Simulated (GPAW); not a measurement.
Planning a run of GPAW 26.7.0 on NaCuO2 (C2/m). The input:

```python
import json
import numpy as np
from gpaw.mpi import world
from gpaw.response.g0w0 import G0W0

gw = G0W0('full.gpw',
    filename='gw',
    kpts=[0, 1, 5],
    bands=(13, 17),
    ecut=78,
    nbands=71,
    integrate_gamma='WS',
    frequencies={'type': 'nonlinear', 'domega0': 0.1, 'omega2': 15.0},
    eta=0.1,
    nblocksmax=True)
gw.calculate()
res = {mode: {k: v for k, v in r.items() if k != 'sigma_eskwn'}
       for mode, r in gw.all_results.items()}

if world.rank == 0:
    with open('result.json', 'w') as f:
        json.dump(res, f, default=lambda x: x.tolist())
```

```sh
mpirun -n 4 gpaw python run.py
```

The stored states that it reads are on a 4×4×2 mesh. The structure is monoclinic, space group C2/m (No. 12). Conventional cell: a = 6.354 Å, b = 2.748 Å, c = 6.104 Å, α = 90.00°, β = 120.76°, γ = 90.00°. Nearest to Na lie 6 O at 2.31 to 2.39 Å. Nearest to Cu lie 4 O at 1.85 Å. O has 2 Cu at 1.85 Å and 3 Na at 2.31 to 2.39 Å nearest. Farther neighbours and most contacts between anions are not listed.

Question: Estimate wall time and host memory on 4 MPI ranks of Arm Neoverse V1, shared host.

It took 36 s; on shared hardware allow 18 s to 73 s. Peak host memory was 1.4 GiB.

The screening grows as filled bands × empty bands × pairs of k points, times the square of the screening basis for the matrix.

[Paths, hosts, dates, memory and timing lines, banners, echoed tables and standing remarks are left out of the program output.]

[Logs are printed without paths, hosts, clocks, repeated set-up lines and the standing remarks that a program may print on its own settings, such as how far it seeks lower states.]

[Runs of the session that timed out or met a known fault of the program may be left out.]

[Hosts, paths, dates, database ids (printed as entryN), source tags and the programs' standing remarks are cut or masked in the printed files.]
